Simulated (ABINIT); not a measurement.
## Quasiparticle gap of BeS (F-43m) in ABINIT

Wanted: ground state, empty states, screening and self-energy for BeS (F-43m).

Program: ABINIT 10.8.3. Level of theory: PBE and many-body steps on it, plane waves. Results are calculated unless marked as measured.

The database entry behind the starting cell differs from later determinations by our own check (0.1 to 0.3 % short, probably kX units), so it need not match the best structure at ambient conditions.

**1. Set-up**

Symmetry: F-43m, No. 216, cubic system. The conventional cell has a = 4.850 Å, b = 4.850 Å, c = 4.850 Å, α = 90.00°, β = 90.00°, γ = 90.00°. Nearest to Be lie 4 S at 2.10 Å. Nearest to S lie 4 Be at 2.10 Å. Farther neighbours and most contacts between anions are not listed.

The cell and positions come from the Crystallography Open Database and are kept as given unless a step says otherwise.

**2. Ground state**

This step: ABINIT 10.8.3; DFT, PBE, plane waves, norm-conserving pseudopotentials.

The ground-state density comes first.

run.abi

```
acell 3*1.0 Angstrom
rprim 
  0.000000000000 2.425000000000 2.425000000000
  2.425000000000 -0.000000000000 2.425000000000
  2.425000000000 2.425000000000 -0.000000000000
ntypat 2
znucl 4 16
natom 2
typat 1 2
xred 
  0.000000000000 0.000000000000 0.000000000000
  0.250000000000 0.250000000000 0.250000000000
pp_dirpath "pseudos"
pseudos "Be.upf, S.upf"
ecut 38
ngkpt 8 8 8
nshiftk 1
shiftk 0 0 0
kptopt 1
chksymbreak 0
nband 10
occopt 1
tolvrs 1e-10
nstep 60
prtwf 0
optforces 0
optstress 0
indata_prefix "in"
outdata_prefix "out"
tmpdata_prefix "tmp"
```

Command:

```sh
OMP_NUM_THREADS=1 mpirun -n 4 abinit run.abi > log
```

Numbers of over 12 decimals in the logs are rounded to 6 here.

Log:

```text
.Version 10.8.3 of ABINIT. v10.8.2 released Aug 2026.

 Symmetries : space group F-4 3 m (#216); Bravais cF (face-center cubic)
================================================================================
 Values of the parameters that define the memory need of the present run
     intxc =       0    ionmov =       0      iscf =       7    lmnmax =       6
     lnmax =       6     mgfft =      36  mpssoang =       3    mqgrid =    3001
     natom =       2  nloc_mem =       1    nspden =       1   nspinor =       1
    nsppol =       1      nsym =      24    n1xccc =    2501    ntypat =       2
    occopt =       1   xclevel =       2
-    mband =          10        mffmem =           1         mkmem =           8
       mpw =        2180          nfft =       46656          nkpt =          29
================================================================================
  Rough estimation (10% accuracy) of disk space for files :
================================================================================

--------------------------------------------------------------------------------
------------- Echo of variables that govern the present computation ------------
--------------------------------------------------------------------------------
 -outvars: echo values of preprocessed input variables --------
            acell      1.8897261259E+00  1.8897261259E+00  1.8897261259E+00 Bohr

      chksymbreak           0
             ecut      3.80000000E+01 Hartree
-          fftalg         312

              ixc     -101130
              kpt      0.00000000E+00  0.00000000E+00  0.00000000E+00
                       1.25000000E-01  0.00000000E+00  0.00000000E+00
                       2.50000000E-01  0.00000000E+00  0.00000000E+00
                       3.75000000E-01  0.00000000E+00  0.00000000E+00
                       5.00000000E-01  0.00000000E+00  0.00000000E+00
                       1.25000000E-01  1.25000000E-01  0.00000000E+00
                       2.50000000E-01  1.25000000E-01  0.00000000E+00
                       3.75000000E-01  1.25000000E-01  0.00000000E+00
                       5.00000000E-01  1.25000000E-01  0.00000000E+00
   [... 18 further rows ...]
                      -3.75000000E-01  5.00000000E-01  1.25000000E-01
                      -2.50000000E-01  5.00000000E-01  2.50000000E-01
         kptrlatt        8    0    0      0    8    0      0    0    8
          kptrlen      5.18460405E+01
P           mkmem           8
            natom           2
            nband          10
            ngfft          36      36      36
             nkpt          29
            nstep          60
             nsym          24
           ntypat           2
              occ      2.000000  2.000000  2.000000  2.000000  2.000000  0.000000
                       0.000000  0.000000  0.000000  0.000000
        optforces           0
        optstress           0
            prtwf           0
            rprim      0.0000000000E+00  2.4250000000E+00  2.4250000000E+00
[...]
spgroup         216

           tolvrs      1.00000000E-10

             xred      0.0000000000E+00  0.0000000000E+00  0.0000000000E+00
[...]
znucl        4.00000   16.00000

================================================================================

 chkinp: Checking input parameters for consistency.

================================================================================
== DATASET  1 ==================================================================
-   mpi_nproc: 4, omp_nthreads: 1 (-1 if OMP is not activated)

--- !DatasetInfo
iteration_state: {dtset: 1, }
dimensions: {natom: 2, nkpt: 29, mband: 10, nsppol: 1, nspinor: 1, nspden: 1, mpw: 2180, }
cutoff_energies: {ecut:  38.0, pawecutdg:  -1.0, }
electrons: {nelect:   1.00000000E+01, charge:   0.00000000E+00, occopt:   1.00000000E+00, tsmear:   1.00000000E-02, }

 Real(R)+Recip(G) space primitive vectors, cartesian coordinates (Bohr,Bohr^-1):
 R(1)=  0.0000000  4.5825859  4.5825859  G(1)= -0.1091087  0.1091087  0.1091087
 R(2)=  4.5825859  0.0000000  4.5825859  G(2)=  0.1091087 -0.1091087  0.1091087
 R(3)=  4.5825859  4.5825859  0.0000000  G(3)=  0.1091087  0.1091087 -0.1091087
 Unit cell volume ucvol=  1.9246946E+02 bohr^3
 Angles (23,13,12)=  6.00000000E+01  6.00000000E+01  6.00000000E+01 degrees

 getcut: wavevector=  0.0000  0.0000  0.0000  ngfft=  36  36  36
         ecut(hartree)=     38.000   => boxcut(ratio)=   2.00180

--- Pseudopotential description ------------------------------------------------
- Be Generated using ONCVPSP code by D. R. Hamann
-  4.00000   4.00000  171031                  znucl, zion, pspdat
12 -101130 1 -1 1358                          pspcod,pspxc,lmax,lloc,mmax
     nproj     2     2     0
  pspatm : epsatm=    3.09777737
         --- l  ekb(1:nproj) -->
[...]
pspatm: atomic psp has been read  and splines computed

- S Generated using ONCVPSP code by D. R. Hamann
- 16.00000   6.00000  171031                  znucl, zion, pspdat
12 -101130 2 -1 1146                          pspcod,pspxc,lmax,lloc,mmax
     nproj     2     2     2
  pspatm : epsatm=    9.01821529
         --- l  ekb(1:nproj) -->
[...]
2   -3.547662   -0.986524
 pspatm: atomic psp has been read  and splines computed

   1.21159927E+02                                ecore*ucvol(ha*bohr**3)
--------------------------------------------------------------------------------

_setup2: Arith. and geom. avg. npw (full set) are    2154.486    2154.466

================================================================================

--- !BeginCycle
iteration_state: {dtset: 1, }
solver: {iscf: 7, nstep: 60, nline: 4, wfoptalg: 0, }
tolerances: {tolvrs: 1.00E-10, }

     iter   Etot(hartree)      deltaE(h)  residm     vres2
 ETOT  1  -25.055133766643    -2.506E+01 4.948E-02 1.829E+01
 ETOT  2  -25.069651560387    -1.452E-02 2.589E-03 1.810E+00
 ETOT  3  -25.069909014590    -2.575E-04 5.272E-04 7.820E-02
 ETOT  4  -25.069917782219    -8.768E-06 2.410E-04 1.248E-03
 ETOT  5  -25.069917860778    -7.856E-08 1.100E-04 4.469E-05
 ETOT  6  -25.069917862703    -1.925E-09 7.436E-05 8.136E-07
 ETOT  7  -25.069917862734    -3.064E-11 9.569E-05 5.788E-09
 ETOT  8  -25.069917862733     1.918E-13 6.185E-05 1.885E-10
 ETOT  9  -25.069917862735    -1.499E-12 7.665E-05 7.981E-12

 At SCF step    9       vres2   =  7.98E-12 < tolvrs=  1.00E-10 =>converged.

--- !ResultsGS
iteration_state: {dtset: 1, }
comment   : Summary of ground state results
lattice_vectors:
- [  0.0000000,   4.5825859,   4.5825859, ]
- [  4.5825859,  -0.0000000,   4.5825859, ]
- [  4.5825859,   4.5825859,  -0.0000000, ]
lattice_lengths: [   6.48076,    6.48076,    6.48076, ]
lattice_angles: [ 60.000,  60.000,  60.000, ] # degrees, (23, 13, 12)
lattice_volume:   1.9246946E+02
convergence: {deltae: -1.499E-12, res2:  7.981E-12, residm:  7.665E-05, diffor:  0.000E+00, }
etotal    :  -2.50699179E+01
entropy   :   0.00000000E+00
fermie    :   1.40452550E-01
cartesian_stress_tensor: null
pressure_GPa: null
xred      :
- [  0.0000E+00,   0.0000E+00,   0.0000E+00, Be]
- [  2.5000E-01,   2.5000E-01,   2.5000E-01,  S]
cartesian_forces: null
force_length_stats: {min: null, max: null, mean: null, }

 Integrated electronic density in atomic spheres:
 ------------------------------------------------
 Atom  Sphere_radius  Integrated_density
    1        2.00000          3.18984406
    2        2.00000          4.04088644
================================================================================

 ----iterations are completed or convergence reached----

 Mean square residual over all n,k,spin=   36.626E-08; max=  76.654E-06
 reduced coordinates (array xred) for    2 atoms
       0.000000000000      0.000000000000      0.000000000000
       0.250000000000      0.250000000000      0.250000000000
 rms dE/dt=  0.0000E+00; max dE/dt=  0.0000E+00; dE/dt below (all hartree)
    1       0.000000000000      0.000000000000      0.000000000000
    2       0.000000000000      0.000000000000      0.000000000000

 cartesian coordinates (angstrom) at end:
    1      0.000000     0.000000     0.000000
    2      1.212500     1.212500     1.212500
 length scales=  1.889726125908  1.889726125908  1.889726125908 bohr
              =  1.000000000000  1.000000000000  1.000000000000 angstroms
 prteigrs : about to open file out_EIG
 Fermi (or HOMO) energy (hartree) =   0.14045   Average Vxc (hartree)=  -0.36590
 Eigenvalues (hartree) for nkpt=  29  k points:
 kpt#   1, nband= 10, wtk=  0.00195, kpt=  0.0000  0.0000  0.0000 (reduced coord)
  -3.49631   -0.36259    0.14045    0.14045    0.14045    0.34860    0.34860    0.34860
   0.35691    0.60540
 prteigrs : prtvol=0 or 1, do not print more k-points.

--- !EnergyTerms
iteration_state     : {dtset: 1, }
comment             : Components of total free energy in Hartree
kinetic             :  1.25773700079123E+01
hartree             :  3.78764935373893E+00
xc                  : -5.64138539611627E+00
Ewald energy        : -1.51064138871186E+01
psp_core            :  6.29502088146515E-01
local_psp           : -1.39704399532395E+01
non_local_psp       : -7.34620007605826E+00
total_energy        : -2.50699178627349E+01
total_energy_eV     : -6.82187218117897E+02
band_energy         : -7.38339146156880E+00

== END DATASET(S) ==============================================================
================================================================================

 -outvars: echo values of variables after computation  --------
           etotal     -2.5069917863E+01
            nband          10
             nkpt          29
          spgroup         216
 [... the other variables as echoed above ...]

 Calculation completed.
```

Run time: 7 s. Hardware: 4 MPI ranks of Arm Neoverse V1, shared host; peak memory 0.27 GiB.

Numbers from this step:

```
total energy               : -682.1872 eV
gap                        : 3.114 eV
k of the valence top       : 0, 0, 0
k of the conduction bottom : 0.5, 0.5, 0
least direct gap           : 5.664 eV
```

The gap is indirect, with the least direct gap 2.55 eV higher.

[end of part 1 of 3]

[Paths, hosts, dates, memory and timing lines, banners, echoed tables and standing remarks are left out of the program output.]

[Logs are printed without paths, hosts, clocks, repeated set-up lines and the standing remarks that a program may print on its own settings, such as how far it seeks lower states.]

[Runs of the session that timed out or met a known fault of the program may be left out.]

[Hosts, paths, dates, database ids (printed as entryN), source tags and the programs' standing remarks are cut or masked in the printed files.]

[G0W0 gaps are taken among the corrected bands and points alone; a level outside them can change the order at an edge.]

[Where the unnamed code stands beside ABINIT at settings called matched, ABINIT's density can come from a denser mesh and the files from another edition; pairs whose starting gaps differed by over 0.03 eV were left out, so agreement reads better than it is.]
